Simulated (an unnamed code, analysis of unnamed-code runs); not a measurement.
# Ni adatom (on top) on monolayer CdBr2

What does the Ni adatom (on top) do on monolayer CdBr2: height, moment, energy and levels? Model: a cell of 27 host atoms with 1 Ni put in.

Method: plane-wave PAW DFT, PBE; supercells relaxed in a periodic cell with vacuum, the primitive cell and the final single points with the Coulomb interaction cut along the normal, in the unnamed code.

This is a report of a sequence of runs, with most program output left out.

The database entry behind the starting cell has ideal inner coordinates that were not refined, so it need not match the best structure at ambient conditions.

## 1. Set-up

The cell holds 28 atoms: 9 Cd, 18 Br and 1 Ni. Its edges and angles: a = 12.183 Å, b = 12.183 Å, c = 38.000 Å, α = 90.0°, β = 90.0°, γ = 120.0°. It derives from CdBr2 (CdBr2 monolayer (from R-3m)), repeated 3×3×1. Vacuum lies along c. Nearest the centre at fractional (0.444, 0.556, 0.604): Ni28 at 0.00 Å, Br15 at 2.39 Å, Cd16 at 4.60 Å, Cd4 at 4.60 Å, Cd13 at 4.60 Å, Br6 at 4.71 Å, Br18 at 4.71 Å, Br3 at 4.71 Å.

Structure file:

```xyz
28
Lattice="12.1830 0.0000 0.0000 -6.0915 10.5508 0.0000 0.0000 0.0000 38.0000" Properties=species:S:1:pos:R:3
Cd    2.0305    1.1723   19.0000
Br    0.0000    0.0000   17.4321
Br    0.0000    2.3446   20.5679
Cd    0.0000    4.6892   19.0000
Br   -2.0305    3.5169   17.4321
Br   -2.0305    5.8616   20.5679
Cd   -2.0305    8.2062   19.0000
Br   -4.0610    7.0339   17.4321
Br   -4.0610    9.3785   20.5679
Cd    6.0915    1.1723   19.0000
Br    4.0610    0.0000   17.4321
Br    4.0610    2.3446   20.5679
Cd    4.0610    4.6892   19.0000
Br    2.0305    3.5169   17.4321
Br    2.0305    5.8616   20.5679
Cd    2.0305    8.2062   19.0000
Br    0.0000    7.0339   17.4321
Br    0.0000    9.3785   20.5679
Cd   10.1525    1.1723   19.0000
Br    8.1220    0.0000   17.4321
Br    8.1220    2.3446   20.5679
Cd    8.1220    4.6892   19.0000
Br    6.0915    3.5169   17.4321
Br    6.0915    5.8616   20.5679
Cd    6.0915    8.2062   19.0000
Br    4.0610    7.0339   17.4321
Br    4.0610    9.3785   20.5679
Ni    2.0305    5.8616   22.9558
```

The cell's shortest repeat is 12.2 Å.

## 2. The perfect sheet

One layer is cut from the bulk crystal and relaxed, atoms and in-plane cell, with the Coulomb interaction cut along the normal so that the layer doesn't feel its images.

File cell/input.yaml:

```yaml
crystal:
  lattice:
    - [3.95, 0.0, 0.0]
    - [-1.975, 3.4208, 0.0]
    - [0.0, 0.0, 27.111667]
  atoms:
    - { symbol: Cd, position: [0.6666667, 0.3333333, 0.5] }
    - { symbol: Br, position: [0.0, 0.0, 0.4426139] }
    - { symbol: Br, position: [0.3333333, 0.6666667, 0.5573861] }
  periodic: [true, true, false]
basis:
  ecutwfc: 420
  xc_grid: 2
hamiltonian:
  xc: pbe
kpoints:
  mp_grid: { grid: [10, 10, 1] }
scf:
  occupations: { method: fermi_dirac, width: 0.02 }
  max_iter: 100
relax:
  f_tol: 0.005
  max_steps: 60
  cell: {}
output:
  forces: true
checkpoint:
  write: "../cell.run"
  compress: false
  write_wavefunctions: false
  write_every: 100000
```

Started as:

```
$ dft run input.yaml --threads 4 --pin off --max-ram 10362MiB --backend cpu --events-out ev --progress --plain --runs-dir out
```

Wall time 7 s (4 threads of Intel Xeon 6975P-C (Granite Rapids), shared host); peak memory 0.83 GiB.

The in-plane vectors went from 3.950 and 3.950 Å, as in the bulk, to 4.061 and 4.061 Å; the layer is 3.14 Å thick between its outer atoms.

## 3. Does the sheet stay flat and symmetric?

The defect-free supercell is relaxed from atoms displaced by 0.08 Å at random. A buckling or a charge-density wave of the sheet itself would otherwise be counted to the defect.

File pristine.relax/input.yaml:

```yaml
crystal:
  lattice:
    - [12.1830202138, 0.0, 0.0]
    - [-6.0915101069, 10.550805, 0.0]
    - [0.0, 0.0, 15.0]
  atoms:
    - { symbol: Cd, position: [0.2222222222, 0.1111111111, 0.5] }
    - { symbol: Br, position: [0.0, 0.0, 0.3954755597] }
    - { symbol: Br, position: [0.1111111111, 0.2222222222, 0.6045244403] }
    - { symbol: Cd, position: [0.2222222222, 0.4444444444, 0.5] }
[... 17 atom lines left out ...]
    - { symbol: Cd, position: [0.8888888889, 0.4444444444, 0.5] }
    - { symbol: Br, position: [0.6666666667, 0.3333333333, 0.3954755597] }
    - { symbol: Br, position: [0.7777777778, 0.5555555556, 0.6045244403] }
    - { symbol: Cd, position: [0.8888888889, 0.7777777778, 0.5] }
    - { symbol: Br, position: [0.6666666667, 0.6666666667, 0.3954755597] }
    - { symbol: Br, position: [0.7777777778, 0.8888888889, 0.6045244403] }
basis:
  ecutwfc: 420
  xc_grid: 2
hamiltonian:
  xc: pbe
kpoints:
  mp_grid: { grid: [2, 2, 1] }
scf:
  occupations: { method: fermi_dirac, width: 0.01 }
  max_iter: 100
output:
  forces: true
relax:
  f_tol: 0.015
  max_steps: 100
  random_displacement: { amplitude: 0.08, seed: 3244 }
```

It took 29 s on 4 threads; peak memory 5.8 GiB.

At a 2×2×1 Γ-centred mesh the symmetric supercell lies within 1 meV an atom of the primitive cell's dense mesh.

It returns to the energy of the symmetric cell, so the symmetric sheet is kept as the host.

## 4. Band edges against the vacuum level

With the interaction cut along the normal, the potential far from the sheet is the zero of energy, so band edges and defect states of different cells share one scale, as long as a cell has no dipole along the normal.

File host/input.yaml:

```yaml
crystal:
  lattice:
    - [4.0610067379, 0.0, 0.0]
    - [-2.030503369, 3.516935, 0.0]
    - [0.0, 0.0, 38.0]
  atoms:
    - { symbol: Cd, position: [0.6666666667, 0.3333333333, 0.5] }
    - { symbol: Br, position: [0.0, 0.0, 0.4587403525] }
    - { symbol: Br, position: [0.3333333333, 0.6666666667, 0.5412596475] }
  periodic: [true, true, false]
basis:
  ecutwfc: 420
  xc_grid: 2
hamiltonian:
  xc: pbe
kpoints:
  mp_grid: { grid: [6, 6, 1] }
  band_path: { path: [VBM, CBM], npoints: 1 }
scf:
  occupations: { method: fixed }
  max_iter: 100
output:
  forces: true
  eigenvalues: true
  write_potential: true
  volumetric_format: npy
```

It took 2.4 s on 4 threads; peak memory 0.86 GiB.

The band edges were searched for over the zone, on the density of this mesh. The valence top lies 7.30 eV and the conduction bottom 4.06 eV below the vacuum level: a gap of 3.24 eV.

## 5. Relaxing the neutral defect

Atoms start from random displacements, so no symmetry is imposed. The relaxation runs in a plain periodic cell, 22 Å high against 38 Å with the cut-off, with 19 Å between the perfect sheet and its image; that is cheaper, but a defect with a dipole feels the field of its images there. Several total moments are run in turn (0 without spin polarisation, the others held), because an open shell can settle in more than one spin state.

File q0.relax_smeared/input.yaml:

```yaml
crystal:
  lattice:
    - [12.18302021, 0.0, 0.0]
    - [-6.09151011, 10.550805, 0.0]
    - [0.0, 0.0, 22.0]
  atoms:
    - { symbol: Cd, position: [0.22222222, 0.11111111, 0.5] }
    - { symbol: Br, position: [0.0, 0.0, 0.42873334] }
    - { symbol: Br, position: [0.11111111, 0.22222222, 0.57126666] }
    - { symbol: Cd, position: [0.22222222, 0.44444444, 0.5] }
    - { symbol: Br, position: [0.0, 0.33333333, 0.42873334] }
    - { symbol: Br, position: [0.11111111, 0.55555556, 0.57126666] }
    - { symbol: Cd, position: [0.22222222, 0.77777778, 0.5] }
    - { symbol: Br, position: [0.0, 0.66666667, 0.42873334] }
[... 16 atom lines left out ...]
    - { symbol: Cd, position: [0.88888889, 0.77777778, 0.5] }
    - { symbol: Br, position: [0.66666667, 0.66666667, 0.42873334] }
    - { symbol: Br, position: [0.77777778, 0.88888889, 0.57126666] }
    - { symbol: Ni, position: [0.444444, 0.555556, 0.67981082] }
basis:
  ecutwfc: 420
  xc_grid: 2
hamiltonian:
  xc: pbe
kpoints:
  mp_grid: { grid: [2, 2, 1] }
scf:
  occupations: { method: fermi_dirac, width: 0.01 }
  max_iter: 100
output:
  forces: true
relax:
  f_tol: 0.02
  max_steps: 80
  random_displacement: { amplitude: 0.08, seed: 3194 }
```

It took 2.2 min on 4 threads; peak memory 8.6 GiB.

In the next tables energies count from the displaced start, and moves from the positions in the input.

The steps of the relaxation:

```tsv
step	energy less that of the first step (eV)	largest force component (eV/Å)
1	0.0000	1.4463
2	-0.3883	0.8652
3	-0.3937	0.8470
4	-0.4715	0.2665
5	-0.4764	0.0416
6	-0.4784	0.0100
```

The atoms that moved most (Å, from the sites as typed, ahead of the random displacement, the mean shift of all atoms taken out):

```tsv
atom	dx	dy	dz	length
Ni28	-0.118	-0.089	-0.274	0.311
Cd16	0.000	0.090	-0.032	0.095
Cd13	0.075	-0.043	-0.031	0.092
Cd4	-0.058	-0.033	-0.023	0.071
Br20	0.004	0.046	-0.018	0.049
Br23	0.039	-0.017	-0.019	0.046
Br18	0.002	0.012	0.027	0.030
Br12	0.010	-0.004	0.027	0.029
```

The relaxed structure:

```xyz
28
Lattice="12.1830 0.0000 0.0000 -6.0915 10.5508 0.0000 0.0000 0.0000 22.0000" Properties=species:S:1:pos:R:3
Cd    2.0238    1.1767   11.0252
Br   -0.0033    0.0054    9.4464
Br   -0.0113    2.3416   12.5951
Cd   -0.0678    4.6604   10.9777
Br   -2.0601    3.5112    9.4184
Br   -2.0483    5.8702   12.5943
Cd   -2.0385    8.2144   11.0251
Br   -4.0681    7.0453    9.4461
Br   -4.0707    9.3836   12.5926
Cd    6.0799    1.1778   11.0269
Br    4.0527    0.0054    9.4525
Br    4.0613    2.3449   12.5960
Cd    4.1258    4.6505   10.9696
Br    2.0275    3.5173    9.4529
Br    2.0224    5.8670   12.5552
Cd    2.0208    8.3008   10.9693
Br   -0.0086    7.0473    9.4538
Br   -0.0078    9.3953   12.5956
Cd   10.1558    1.1784   11.0214
Br    8.1161    0.0501    9.4148
Br    8.1187    2.3547   12.5812
Cd    8.1187    4.7059   11.0207
Br    6.1201    3.5050    9.4144
Br    6.0925    5.8674   12.5886
Cd    6.0851    8.2131   11.0175
Br    4.0485    7.0393    9.4566
Br    4.0583    9.3934   12.5889
Ni    1.9023    5.7773   14.6830
```

All neutral relaxations:

```tsv
moment (μB)	filling	outcome	structures computed	largest displacement from the input (Å)	added thickness (Å)	time
0	smeared	converged	6	0.31	2.13	2.2 min
2	smeared	timeout	7	-	-	26 min
```

With the common shift of the atoms taken out, the largest displacement is 0.31 Å, and the sheet with its defect is 2.13 Å thicker than the perfect one.

The adatom ends 2.09 Å above the sheet's highest atom, with Br15 at 2.13 Å, Cd4 at 4.34 Å, Br3 at 4.45 Å and Br6 at 4.47 Å nearest.

## 6. Energies and states on the vacuum scale

Single points with the cut-off give energies without the images along the normal, and levels against the vacuum; the images in the plane remain.

The cell differs from the one that the last finished run ended in (c 22.000 → 38.000 Å).

File q0.point.pbe/input.yaml:

```yaml
crystal:
  lattice:
    - [12.18302021, 0.0, 0.0]
    - [-6.09151011, 10.550805, 0.0]
    - [0.0, 0.0, 38.0]
  atoms:
    - { symbol: Cd, position: [0.22188278, 0.1115264, 0.50066234] }
    - { symbol: Br, position: [-1.632e-05, 0.00050737, 0.45911508] }
[... 1 atom line left out ...]
    - { symbol: Cd, position: [0.21529141, 0.4417061, 0.49941437] }
[... 7 atom lines left out ...]
    - { symbol: Br, position: [0.44448155, 0.22224766, 0.54199896] }
    - { symbol: Cd, position: [0.55904008, 0.44077279, 0.49919976] }
[... 1 atom line left out ...]
    - { symbol: Br, position: [0.44404069, 0.55607268, 0.5409251] }
    - { symbol: Cd, position: [0.55924155, 0.78674709, 0.49919098] }
[... 11 atom lines left out ...]
    - { symbol: Ni, position: [0.42992552, 0.54756887, 0.59692049] }
  periodic: [true, true, false]
basis:
  ecutwfc: 420
  xc_grid: 2
hamiltonian:
  xc: pbe
kpoints:
  mp_grid: { grid: [2, 2, 1] }
scf:
  occupations: { method: fermi_dirac, width: 0.01 }
  max_iter: 100
output:
  forces: true
  eigenvalues: true
  eigenstates: { localisation: true }
  populations: true
  band_densities: [{ bands: [v1, v1] }, { bands: [c1, c1] }]
  write_density: true
  write_potential: true
  volumetric_format: npy
checkpoint:
  write: "../q0.point.pbe.run"
  compress: false
  write_wavefunctions: false
  write_every: 100000
```

It took 2.1 min on 4 threads; peak memory 6.9 GiB.

With the cut-off the largest force on the relaxed structure is 0.012 eV/Å, so the structure stays at rest.

From eigenstates.tsv, first k-point; energies on the run's zero. The participation number counts the atoms that a state is spread over, of 28; bands count from 0.

```tsv
spin	band	energy (eV)	occupation	participation	largest share on	share
both	157	-4.550	2.00	1.2	Ni28	0.91
both	158	-4.456	2.00	1.3	Ni28	0.88
both	159	-4.451	2.00	1.3	Ni28	0.89
both	160	-4.042	1.95	1.0	Ni28	0.99
both	161	-4.042	1.95	1.0	Ni28	0.99
both	162	-3.993	0.47	19.3	Ni28	0.15
both	163	-3.313	0.00	6.7	Ni28	0.36
both	164	-3.096	0.00	10.2	Cd4	0.25
both	165	-3.091	0.00	13.1	Cd13	0.18
both	166	-3.085	0.00	17.1	Cd25	0.16
both	167	-3.078	0.00	13.7	Cd19	0.13
```

Valence electrons by atom (Löwdin), nearest atoms first, with the excess over far atoms of the same element, which can also hold differences between inequivalent host sites (the log counts sites from 0):

```tsv
atom	distance from the centre (Å)	electrons	excess
Ni28	0.31	17.862	-
Br15	2.40	7.315	-0.214
Cd4	4.66	18.791	0.037
Cd13	4.66	18.790	0.036
Cd16	4.67	18.789	0.035
Br12	4.70	7.529	0.000
Br24	4.70	7.529	0.000
Br3	4.70	7.529	0.000
```

Electrostatic potential energy in the ca plane at fractional y = 0.556, through the centre, with atoms of Br and Ni within 0.45 Å of it. With pseudopotentials it is smooth inside the atoms' cores, unlike the true potential.

Ten even steps from '0' (-48 eV) to '9' (0 eV), each cell a mean:
```
99999998888888999999999999999999999999999999
99999998888888999999999999999999999999999999
99999999999889999999999999999999999999999999
99999999999998744689999999999999999999999999
99999999999997100059999999999999999999999999
99999999999997100058999999999999999999999999
99999999999998522489999999999999999999999999
99999999999999988999999999999999999999999999
99999998888888999999999999999999999999999999
99999998888888999999999999999999999999999999
99999999999899999999999999999999999999999999
99999999999998744689877899999999999999999999
99999999999996100057300378999999999999999999
99999999999986000055000168999999999999999999
99999999999998522477411478999999999999999999
99999999999999888999988899999999999999999999
99999998888888999999999999999999999999999999
99999998888888999999999999999999999999999999
99999999999889999999999999999999999999999999
99999999999998754689999999999999999999999999
99999999999997200059999999999999999999999999
99999999999997100048999999999999999999999999
99999999999998521489999999999999999999999999
99999999999999888999999999999999999999999999
```
Columns run along c (16.0 Å, from fractional 0.39 to 0.81 of the cell; values clipped at the 3rd and 97th percentile), rows up along a (12.2 Å). Atoms in or near the plane, at fractional coordinates: Br at (0.54, 0.11), Br at (0.54, 0.44), Br at (0.54, 0.78), Ni at (0.60, 0.43).

Valence density in the ca plane at fractional y = 0.556, through the centre, with atoms of Br and Ni within 0.45 Å of it. It is the smooth field of the valence electrons, not physical close to the nuclei.

Ten steps, logarithmic in the rise over the least value, from '0' (0 e/Å³) to '9' (33 e/Å³), each cell a mean:
```
00000011111110000000000000000000000000000000
00000011111110000000000000000000000000000000
00000000000000011000000000000000000000000000
00000000000001222210000000000000000000000000
00000000000012322321000000000000000000000000
00000000000012321321000000000000000000000000
00000000000001223210000000000000000000000000
00000000000000111100000000000000000000000000
00000011111100000000000000000000000000000000
00000011111100000000000000000000000000000000
00000000000000010000000000000000000000000000
00000000000001222211122100000000000000000000
00000000000002322322477410000000000000000000
00000000000012321322699610000000000000000000
00000000000001232221366300000000000000000000
00000000000000111100011000000000000000000000
00000011111000000000000000000000000000000000
00000011111100000000000000000000000000000000
00000000000000011000000000000000000000000000
00000000000001222210000000000000000000000000
00000000000002322321000000000000000000000000
00000000000012321321000000000000000000000000
00000000000001233210000000000000000000000000
00000000000000111100000000000000000000000000
```
Columns run along c (16.0 Å, from fractional 0.39 to 0.81 of the cell), rows up along a (12.2 Å). Atoms in or near the plane, at fractional coordinates: Br at (0.54, 0.11), Br at (0.54, 0.44), Br at (0.54, 0.78), Ni at (0.60, 0.43).

Formation energy from total energies, with Ni (fcc) as references:

```tsv
total moment (μB)	formation energy (eV)
0	4.11
```

## 7. What came out

| Quantity | Value |
| --- | --- |
| valence top of the perfect sheet below vacuum | 7.30 eV |
| gap of the perfect sheet (PBE) | 3.24 eV |
| largest displacement, common shift taken out | 0.31 Å |
| height of the adatom over the sheet's highest atom | 2.09 Å |
| shortest bond of the adatom | Br 2.13 Å |
| formation energy, elements as references (PBE) | 4.11 eV |
| moment of the lowest state among those obtained | 0 μB |

In words: Under PBE the neutral adatom costs 4.11 eV against the perfect sheet and the elements' reference phases, without spin polarisation, the only state obtained. No energy on this scale was obtained at 2 μB, so a lower state may exist and the spin state is open. A positive value against the bulk element means that adatoms would rather gather into the element's own phase than spread over the sheet. Not obtained: relaxation, charge 0 at 2 μB (time limit). What this leaves open: the images lie 12.2 Å apart in the plane; semilocal functionals make the gap too small and spread bound carriers; Kohn–Sham levels are not transition levels, and excitons, strong in sheets, are left out; a free-standing sheet, no substrate.

[Logs are printed without paths, hosts, clocks, repeated set-up lines and the standing remarks that a program may print on its own settings, such as how far it seeks lower states.]

[Hosts, paths, dates, database ids (printed as entryN), source tags and the programs' standing remarks are cut or masked in the printed files.]

[Maps of the electrostatic potential energy from the unnamed code leave out the sawtooth potential of an applied field or a dipole correction, so their vacuum need not be flat.]
